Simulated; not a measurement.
# CrCuSe2: which magnetic order is lowest, part 2 of 3

Wanted: the moments of CrCuSe2 and the energy of each order that was tried.

Plane-wave spin-polarised DFT; first run at LDA with U = 3.5 eV on Cr d and U = 6 eV on Cu d; each input names its own settings.

So far, largest site moment (μB): step 2 (start 1: ferro ++) 3.15.

## (3) Order 2, typed as antiferro q=(1/2,1/2,1/2) +−−+

Level of this step: LDA with U = 3.5 eV on Cr d and U = 6 eV on Cu d; plane-wave spin-polarised DFT, collinear, default PAW files, self-consistent single point.

Wavevectors q are in fractions of the reciprocal vectors of the first cell as typed.

Now an order with opposed moments, at the same cutoff and smearing.

To compare like with like, the orbital state of the lowest run so far is carried over.

The cell is doubled to 8 atoms to hold this order.

Contents of input.yaml:

```yaml
crystal:
  lattice:
    - [3.676, 2.1223395896, 12.9133333334]
    - [0.0, 2.1223395896, 12.9133333334]
    - [1.838, -1.0611697947, 12.9133333334]
  atoms:
    - { symbol: Cr, position: [0.0, 0.0, 0.0], spin: 3.0 }
    - { symbol: Cr, position: [0.5, 0.0, 0.0], spin: -3.0 }
    - { symbol: Cu, position: [0.928, 0.144, 0.144], spin: -1.0 }
    - { symbol: Cu, position: [0.428, 0.144, 0.144], spin: 1.0 }
    - { symbol: Se, position: [0.8695, 0.261, 0.261] }
    - { symbol: Se, position: [0.3695, 0.261, 0.261] }
    - { symbol: Se, position: [0.6305, 0.739, 0.739] }
    - { symbol: Se, position: [0.1305, 0.739, 0.739] }
magnetization:
  spin_polarized: true
kpoints:
  mp_grid: { grid: [4, 8, 8] }
hamiltonian:
  xc: lda
  hubbard:
    occupation_matrices:
      a0_more:
        matrix:
          - [0.9844, 0.0, 0.0, 0.0, 0.0]
          - [0.0, 0.7137, 0.0, 0.0, 0.1799]
          - [0.0, 0.0, 0.7137, 0.1799, 0.0]
          - [0.0, 0.0, 0.1799, 0.8689, 0.0]
          - [0.0, 0.1799, 0.0, 0.0, 0.8689]
      a0_less:
        matrix:
          - [0.0659, 0.0, 0.0, 0.0, 0.0]
          - [0.0, 0.1779, 0.0, 0.0, -0.0815]
          - [0.0, 0.0, 0.1779, -0.0815, 0.0]
          - [0.0, 0.0, -0.0815, 0.1145, 0.0]
          - [0.0, -0.0815, 0.0, 0.0, 0.1145]
      a1_more:
        matrix:
          - [0.981, 0.0, 0.0, 0.0, 0.0]
          - [0.0, 0.9922, 0.0, 0.0, -0.0021]
          - [0.0, 0.0, 0.9922, -0.0021, 0.0]
          - [0.0, 0.0, -0.0021, 0.9949, 0.0]
          - [0.0, -0.0021, 0.0, 0.0, 0.9949]
      a1_less:
        matrix:
          - [0.9823, 0.0, 0.0, 0.0, 0.0]
          - [0.0, 0.9845, 0.0, 0.0, -0.0044]
          - [0.0, 0.0, 0.9845, -0.0044, 0.0]
          - [0.0, 0.0, -0.0044, 0.9916, 0.0]
          - [0.0, -0.0044, 0.0, 0.0, 0.9916]
    sites:
      - { site: 0, l: d, u_eff: 3.5, starting_ns: [{ spin: up, occupation_matrix: a0_more }, { spin: down, occupation_matrix: a0_less }] }
      - { site: 1, l: d, u_eff: 3.5, starting_ns: [{ spin: up, occupation_matrix: a0_less }, { spin: down, occupation_matrix: a0_more }] }
      - { site: 2, l: d, u_eff: 6.0, starting_ns: [{ spin: up, occupation_matrix: a1_less }, { spin: down, occupation_matrix: a1_more }] }
      - { site: 3, l: d, u_eff: 6.0, starting_ns: [{ spin: up, occupation_matrix: a1_more }, { spin: down, occupation_matrix: a1_less }] }
scf:
  occupations: { method: fermi_dirac, width: 0.05 }
  lower_state_search: "off"
checkpoint:
  write: ground.run
  compress: false
  write_wavefunctions: false
  write_every: 100000
```

Run with:

```console
$ dft run input.yaml --threads 2 --pin off --max-ram 5120MiB --backend cpu --events-out ev --progress --plain --runs-dir out
```

Numbers of over 12 decimals in the logs are rounded to 6 here.

The program printed:

```text
[...]
Crystal: 8 atoms, lattice volume = 151.119 Å³
Basis set: ecut = 420 eV, 2941 PW (Γ)
Bands: 83, of which v1, the nominal top of the filled ones, is band 65 counted from 1 (64 counted from 0)
Symmetry: 6 space group operations
[...]
k-points: 35 of 256 (time reversal used)
[...]
Starting moments: Σ|m| = 8 μB on 4 of 8 sites
Starting magnetic order: antiferromagnet; a translation exchanges its spin sublattices: spin-degenerate at every k-point
[...]
SCF iter   1: F=—  HF=-41287.676535 eV  |F-HF|=—  |Δ(HF+E_count)|=         —  Δρ=6.18e-2 (↑6.18e-2 ↓6.18e-2)  dr2=1.13e1  dr2_m=4.05e0  M=0.000 μB ∫|m|=7.995 μB  β_m=0.30  ethr=3.10e-3  ⟨swp⟩=5.2  Hψ=9413  notcnv=0  defer=65
[...]
SCF iter   2: F=—  HF=-41287.269756 eV  |F-HF|=—  |Δ(HF+E_count)|=   4.07e-1  Δρ=4.26e-2 (↑4.26e-2 ↓4.26e-2)  dr2=2.24e0  dr2_m=2.25e0  M=0.000 μB ∫|m|=7.742 μB  β_m=0.30  ethr=3.10e-3  ⟨swp⟩=2.0  Hψ=3943  notcnv=0  defer=326
[...]
spin=Collinear: Resta preconditioning applied to the charge; magnetization (m = ρ↑ − ρ↓) channel mixes plain (no charge-response kernel on spin).
SCF iter   3: F=—  HF=-41287.266522 eV  |F-HF|=—  |Δ(HF+E_count)|=   3.23e-3  Δρ=3.09e-2 (↑3.09e-2 ↓3.09e-2)  dr2=1.21e0  dr2_m=1.19e0  M=0.000 μB ∫|m|=7.798 μB  β_m=0.30  ethr=1.72e-3  ⟨swp⟩=2.0  Hψ=2868  notcnv=0  defer=326
[...]
SCF iter  16: F=-41287.309394 eV  HF=-41287.309394 eV  |F-HF|=1.75e-8  |Δ(HF+E_count)|=   4.94e-9  Δρ=2.16e-6 (↑2.16e-6 ↓2.16e-6)  dr2=2.35e-8  dr2_m=4.63e-10  M=0.000 μB ∫|m|=7.971 μB  ethr=6.89e-11  ⟨swp⟩=3.0  Hψ=6461  notcnv=0
SCF 1 converged in 16 iterations: F = -41287.309394 eV  dr2 = 2.35e-8
[...]
SCF converged after 16 iterations
Magnetization: 0.0000 μB (65.0000 up, 65.0000 down)
Absolute magnetization: 7.9422 μB (∫|ρ↑−ρ↓|, with the PAW one-centre terms)
[...]
Per-site moments (μB) at R_I (Å): [(3.150190, 1.049032), (-3.150190, 1.049032), (0.00371855, 0.934845), (-0.00371855, 0.934845), (0.159951, 0.934845), (-0.159951, 0.934845), (-0.110095, 1.046107), (0.110095, 1.046107)]
Free energy (F): -41287.309394 eV
[...]
Internal energy: -41287.306305 eV  (E = F + TS)
E sigma→0 (E₀):  -41287.307849 eV
Entropy (-TS):   -0.003090 eV (-0.386 meV/atom)
Fermi energy:    10.605309 eV
[...]
--- Specified on-site occupations, and those of the state reported ---
  electrons in the specified blocks: 29.3800 specified, 29.3717 found
  site 3 (l=d) ↓: largest change of an orbital's occupation 0.0049; electrons 4.9345 specified, 4.9462 found; spectral distance 0.0065
  site 2 (l=d) ↑: largest change of an orbital's occupation 0.0049; electrons 4.9345 specified, 4.9462 found; spectral distance 0.0065
[...]
Occupation matrices written to <dir>
```

The job ended after 36 s (2 threads of Arm Neoverse V2, shared host; peak memory 1.2 GiB).

Site moment by atom:

```tsv
atom	site moment (μB)
Cr1	3.15
Cr2	-3.15
Cu3	0.00
Cu4	0.00
Se5	0.16
Se6	-0.16
Se7	-0.11
Se8	0.11
```

The run ends antiferromagnetic, with moments up to 3.15 μB; some typed moments fell under 0.15 μB, 0.898 meV an atom below the first run in free energy.

## (4) Order 3, typed as antiferro q=(0,0,1/2) +−−+

The density is converged from the given moments; the state reached depends on that start.

The shells start from the occupation matrices of the lowest run so far, in the hope that the orders share one orbital state.

The cell is doubled to 8 atoms to hold this order.

This run holds the same structure in another cell (a 13.593 → 6.797 Å, b 13.087 → 6.797 Å, c 13.087 → 13.593 Å, α 16.1 → 31.4°, β 15.7 → 31.4°, γ 15.7 → 31.4°).

Contents of input.yaml:

```yaml
crystal:
  lattice:
    - [1.838, 1.0611697948, 6.4566666667]
    - [-1.838, 1.0611697948, 6.4566666667]
    - [0.0, -4.244679179, 12.9133333334]
  atoms:
    - { symbol: Cr, position: [0.0, 0.0, 0.0], spin: 3.0 }
    - { symbol: Cr, position: [0.0, 0.0, 0.5], spin: -3.0 }
    - { symbol: Cu, position: [0.144, 0.144, 0.072], spin: -1.0 }
    - { symbol: Cu, position: [0.144, 0.144, 0.572], spin: 1.0 }
    - { symbol: Se, position: [0.261, 0.261, 0.1305] }
    - { symbol: Se, position: [0.261, 0.261, 0.6305] }
    - { symbol: Se, position: [0.739, 0.739, 0.3695] }
    - { symbol: Se, position: [0.739, 0.739, 0.8695] }
magnetization:
  spin_polarized: true
kpoints:
  mp_grid: { grid: [8, 8, 4] }
hamiltonian:
  xc: lda
  hubbard:
    occupation_matrices:
      a0_more:
        matrix:
          - [0.9852, 0.0, 0.0, 0.0, 0.0]
          - [0.0, 0.7127, 0.0, 0.0, 0.1811]
          - [0.0, 0.0, 0.7127, 0.1811, 0.0]
          - [0.0, 0.0, 0.1811, 0.869, 0.0]
          - [0.0, 0.1811, 0.0, 0.0, 0.869]
      a0_less:
        matrix:
          - [0.0662, 0.0, 0.0, 0.0, 0.0]
          - [0.0, 0.1766, 0.0, 0.0, -0.0806]
          - [0.0, 0.0, 0.1766, -0.0806, 0.0]
          - [0.0, 0.0, -0.0806, 0.1138, 0.0]
          - [0.0, -0.0806, 0.0, 0.0, 0.1138]
      a1_more:
        matrix:
          - [0.9836, 0.0, 0.0, 0.0, 0.0]
          - [0.0, 0.9892, 0.0, 0.0, -0.0035]
          - [0.0, 0.0, 0.9892, -0.0035, 0.0]
          - [0.0, 0.0, -0.0035, 0.9921, 0.0]
          - [0.0, -0.0035, 0.0, 0.0, 0.9921]
      a1_less:
        matrix:
          - [0.9794, 0.0, 0.0, 0.0, 0.0]
          - [0.0, 0.9876, 0.0, 0.0, -0.0028]
          - [0.0, 0.0, 0.9876, -0.0028, 0.0]
          - [0.0, 0.0, -0.0028, 0.9947, 0.0]
          - [0.0, -0.0028, 0.0, 0.0, 0.9947]
    sites:
      - { site: 0, l: d, u_eff: 3.5, starting_ns: [{ spin: up, occupation_matrix: a0_more }, { spin: down, occupation_matrix: a0_less }] }
      - { site: 1, l: d, u_eff: 3.5, starting_ns: [{ spin: up, occupation_matrix: a0_less }, { spin: down, occupation_matrix: a0_more }] }
      - { site: 2, l: d, u_eff: 6.0, starting_ns: [{ spin: up, occupation_matrix: a1_less }, { spin: down, occupation_matrix: a1_more }] }
      - { site: 3, l: d, u_eff: 6.0, starting_ns: [{ spin: up, occupation_matrix: a1_more }, { spin: down, occupation_matrix: a1_less }] }
scf:
  occupations: { method: fermi_dirac, width: 0.05 }
  lower_state_search: "off"
checkpoint:
  write: ground.run
  compress: false
  write_wavefunctions: false
  write_every: 100000
```

The program printed:

```text
[...]
Crystal: 8 atoms, lattice volume = 151.119 Å³
Basis set: ecut = 420 eV, 2975 PW (Γ)
Bands: 83, of which v1, the nominal top of the filled ones, is band 65 counted from 1 (64 counted from 0)
Symmetry: 2 space group operations
[...]
k-points: 78 of 256 (time reversal used)
[...]
Starting moments: Σ|m| = 8 μB on 4 of 8 sites
[...]
Free energy (F): -41287.214031 eV
[...]
Internal energy: -41287.210778 eV  (E = F + TS)
E sigma→0 (E₀):  -41287.212404 eV
Entropy (-TS):   -0.003253 eV (-0.407 meV/atom)
Fermi energy:    10.576087 eV
[...]
--- Specified on-site occupations, and those of the state reported ---
  electrons in the specified blocks: 29.3716 specified, 29.3685 found
[...]
Occupation matrices written to <dir>
[key lines of the parts left out:]
SCF converged after 18 iterations
Magnetization: 0.0000 μB (65.0000 up, 65.0000 down)
```

The job ended after 69 s (2 threads; peak memory 1.6 GiB).

Site moment by atom:

```tsv
atom	site moment (μB)
Cr1	3.10
Cr2	-3.10
Cu3	0.00
Cu4	0.00
Se5	-0.05
Se6	0.05
Se7	0.04
Se8	-0.04
```

The run ends antiferromagnetic, with moments up to 3.10 μB; some typed moments fell under 0.15 μB, 11.0 meV an atom above the first run in free energy.

## (5) Start 4: antiferro q=(0,1/2,1/2) +−−+

The density is converged from the given moments; the state reached depends on that start.

To compare like with like, the orbital state of the lowest run so far is carried over.

This order needs a doubled cell of 8 atoms.

This run holds the same structure in another cell (b 6.797 → 13.593 Å, c 13.593 → 13.087 Å, α 31.4 → 15.7°, β 31.4 → 27.5°).

input.yaml, as its differences from that of step 4:

```diff
@@ -3,13 +3,13 @@
     - [1.838, 1.0611697948, 6.4566666667]
-    - [-1.838, 1.0611697948, 6.4566666667]
-    - [0.0, -4.244679179, 12.9133333334]
+    - [-3.676, 2.1223395896, 12.9133333334]
+    - [-1.838, -1.0611697947, 12.9133333334]
   atoms:
     - { symbol: Cr, position: [0.0, 0.0, 0.0], spin: 3.0 }
-    - { symbol: Cr, position: [0.0, 0.0, 0.5], spin: -3.0 }
-    - { symbol: Cu, position: [0.144, 0.144, 0.072], spin: -1.0 }
-    - { symbol: Cu, position: [0.144, 0.144, 0.572], spin: 1.0 }
-    - { symbol: Se, position: [0.261, 0.261, 0.1305] }
-    - { symbol: Se, position: [0.261, 0.261, 0.6305] }
-    - { symbol: Se, position: [0.739, 0.739, 0.3695] }
-    - { symbol: Se, position: [0.739, 0.739, 0.8695] }
+    - { symbol: Cr, position: [0.0, 0.5, 0.0], spin: -3.0 }
+    - { symbol: Cu, position: [0.144, 0.0, 0.144], spin: -1.0 }
+    - { symbol: Cu, position: [0.144, 0.5, 0.144], spin: 1.0 }
+    - { symbol: Se, position: [0.261, 0.0, 0.261] }
+    - { symbol: Se, position: [0.261, 0.5, 0.261] }
+    - { symbol: Se, position: [0.739, 0.0, 0.739] }
+    - { symbol: Se, position: [0.739, 0.5, 0.739] }
 magnetization:
@@ -17,3 +17,3 @@
 kpoints:
-  mp_grid: { grid: [8, 8, 4] }
+  mp_grid: { grid: [8, 4, 8] }
 hamiltonian:
```

The program printed:

```text
[...]
Crystal: 8 atoms, lattice volume = 151.119 Å³
Basis set: ecut = 420 eV, 2959 PW (Γ)
Bands: 83, of which v1, the nominal top of the filled ones, is band 65 counted from 1 (64 counted from 0)
Symmetry: 2 space group operations
[...]
k-points: 86 of 256 (time reversal used)
[...]
Starting moments: Σ|m| = 8 μB on 4 of 8 sites
[...]
Free energy (F): -41287.198544 eV
[...]
Internal energy: -41287.191661 eV  (E = F + TS)
E sigma→0 (E₀):  -41287.195103 eV
Entropy (-TS):   -0.006882 eV (-0.860 meV/atom)
Fermi energy:    10.437915 eV
[...]
--- Specified on-site occupations, and those of the state reported ---
  electrons in the specified blocks: 29.3716 specified, 29.3721 found
[...]
Occupation matrices written to <dir>
[key lines of the parts left out:]
SCF converged after 18 iterations
Magnetization: 0.0000 μB (65.0000 up, 65.0000 down)
```

The job ended after 80 s (2 threads; peak memory 1.8 GiB).

The run ends antiferromagnetic, with moments up to 3.10 μB; some typed moments fell under 0.15 μB, 13.0 meV an atom above the first run in free energy.

## (6) Order 5, typed as antiferro q=(1/2,1/2,1/2) +−+−

The shells start from the occupation matrices of the lowest run so far, in the hope that the orders share one orbital state.

The cell is doubled to 8 atoms to hold this order.

Contents of input.yaml:

```yaml
crystal:
  lattice:
    - [3.676, 2.1223395896, 12.9133333334]
    - [0.0, 2.1223395896, 12.9133333334]
    - [1.838, -1.0611697947, 12.9133333334]
  atoms:
    - { symbol: Cr, position: [0.0, 0.0, 0.0], spin: 3.0 }
    - { symbol: Cr, position: [0.5, 0.0, 0.0], spin: -3.0 }
    - { symbol: Cu, position: [0.928, 0.144, 0.144], spin: 1.0 }
    - { symbol: Cu, position: [0.428, 0.144, 0.144], spin: -1.0 }
    - { symbol: Se, position: [0.8695, 0.261, 0.261] }
    - { symbol: Se, position: [0.3695, 0.261, 0.261] }
    - { symbol: Se, position: [0.6305, 0.739, 0.739] }
    - { symbol: Se, position: [0.1305, 0.739, 0.739] }
magnetization:
  spin_polarized: true
kpoints:
  mp_grid: { grid: [4, 8, 8] }
hamiltonian:
  xc: lda
  hubbard:
    occupation_matrices:
      a0_more:
        matrix:
          - [0.9852, 0.0, 0.0, 0.0, 0.0]
          - [0.0, 0.7127, 0.0, 0.0, 0.1811]
          - [0.0, 0.0, 0.7127, 0.1811, 0.0]
          - [0.0, 0.0, 0.1811, 0.869, 0.0]
          - [0.0, 0.1811, 0.0, 0.0, 0.869]
      a0_less:
        matrix:
          - [0.0662, 0.0, 0.0, 0.0, 0.0]
          - [0.0, 0.1766, 0.0, 0.0, -0.0806]
          - [0.0, 0.0, 0.1766, -0.0806, 0.0]
          - [0.0, 0.0, -0.0806, 0.1138, 0.0]
          - [0.0, -0.0806, 0.0, 0.0, 0.1138]
      a1_more:
        matrix:
          - [0.9836, 0.0, 0.0, 0.0, 0.0]
          - [0.0, 0.9892, 0.0, 0.0, -0.0035]
          - [0.0, 0.0, 0.9892, -0.0035, 0.0]
          - [0.0, 0.0, -0.0035, 0.9921, 0.0]
          - [0.0, -0.0035, 0.0, 0.0, 0.9921]
      a1_less:
        matrix:
          - [0.9794, 0.0, 0.0, 0.0, 0.0]
          - [0.0, 0.9876, 0.0, 0.0, -0.0028]
          - [0.0, 0.0, 0.9876, -0.0028, 0.0]
          - [0.0, 0.0, -0.0028, 0.9947, 0.0]
          - [0.0, -0.0028, 0.0, 0.0, 0.9947]
    sites:
      - { site: 0, l: d, u_eff: 3.5, starting_ns: [{ spin: up, occupation_matrix: a0_more }, { spin: down, occupation_matrix: a0_less }] }
      - { site: 1, l: d, u_eff: 3.5, starting_ns: [{ spin: up, occupation_matrix: a0_less }, { spin: down, occupation_matrix: a0_more }] }
      - { site: 2, l: d, u_eff: 6.0, starting_ns: [{ spin: up, occupation_matrix: a1_more }, { spin: down, occupation_matrix: a1_less }] }
      - { site: 3, l: d, u_eff: 6.0, starting_ns: [{ spin: up, occupation_matrix: a1_less }, { spin: down, occupation_matrix: a1_more }] }
scf:
  occupations: { method: fermi_dirac, width: 0.05 }
  lower_state_search: "off"
checkpoint:
  write: ground.run
  compress: false
  write_wavefunctions: false
  write_every: 100000
```

The program printed:

```text
[...]
Crystal: 8 atoms, lattice volume = 151.119 Å³
Basis set: ecut = 420 eV, 2941 PW (Γ)
Bands: 83, of which v1, the nominal top of the filled ones, is band 65 counted from 1 (64 counted from 0)
Symmetry: 6 space group operations
[...]
k-points: 35 of 256 (time reversal used)
[...]
Starting moments: Σ|m| = 8 μB on 4 of 8 sites
[...]
Free energy (F): -41287.309394 eV
[...]
Internal energy: -41287.306305 eV  (E = F + TS)
E sigma→0 (E₀):  -41287.307849 eV
Entropy (-TS):   -0.003090 eV (-0.386 meV/atom)
Fermi energy:    10.605310 eV
[...]
--- Specified on-site occupations, and those of the state reported ---
  electrons in the specified blocks: 29.3716 specified, 29.3717 found
[...]
Occupation matrices written to <dir>
[key lines of the parts left out:]
SCF converged after 16 iterations
Magnetization: 0.0000 μB (65.0000 up, 65.0000 down)
```

Elapsed: 34 s, on 2 threads; peak memory 1.2 GiB.

The run ends antiferromagnetic, with moments up to 3.15 μB; some typed moments fell under 0.15 μB, 0.898 meV an atom below the first run in free energy.

[end of part 2 of 3]

[Logs and program files are shortened in this print: banners, set-up blocks, solver, clock and traceback lines can be left out without a mark of their own.]

[Logs are printed without paths, hosts, clocks, repeated set-up lines and the standing remarks that a program may print on its own settings, such as how far it seeks lower states.]

[Hosts, paths, dates, database ids (printed as entryN), source tags and the programs' standing remarks are cut or masked in the printed files.]

[Where a cell is said to come from a database of computed structures, the database is the Materials Project.]
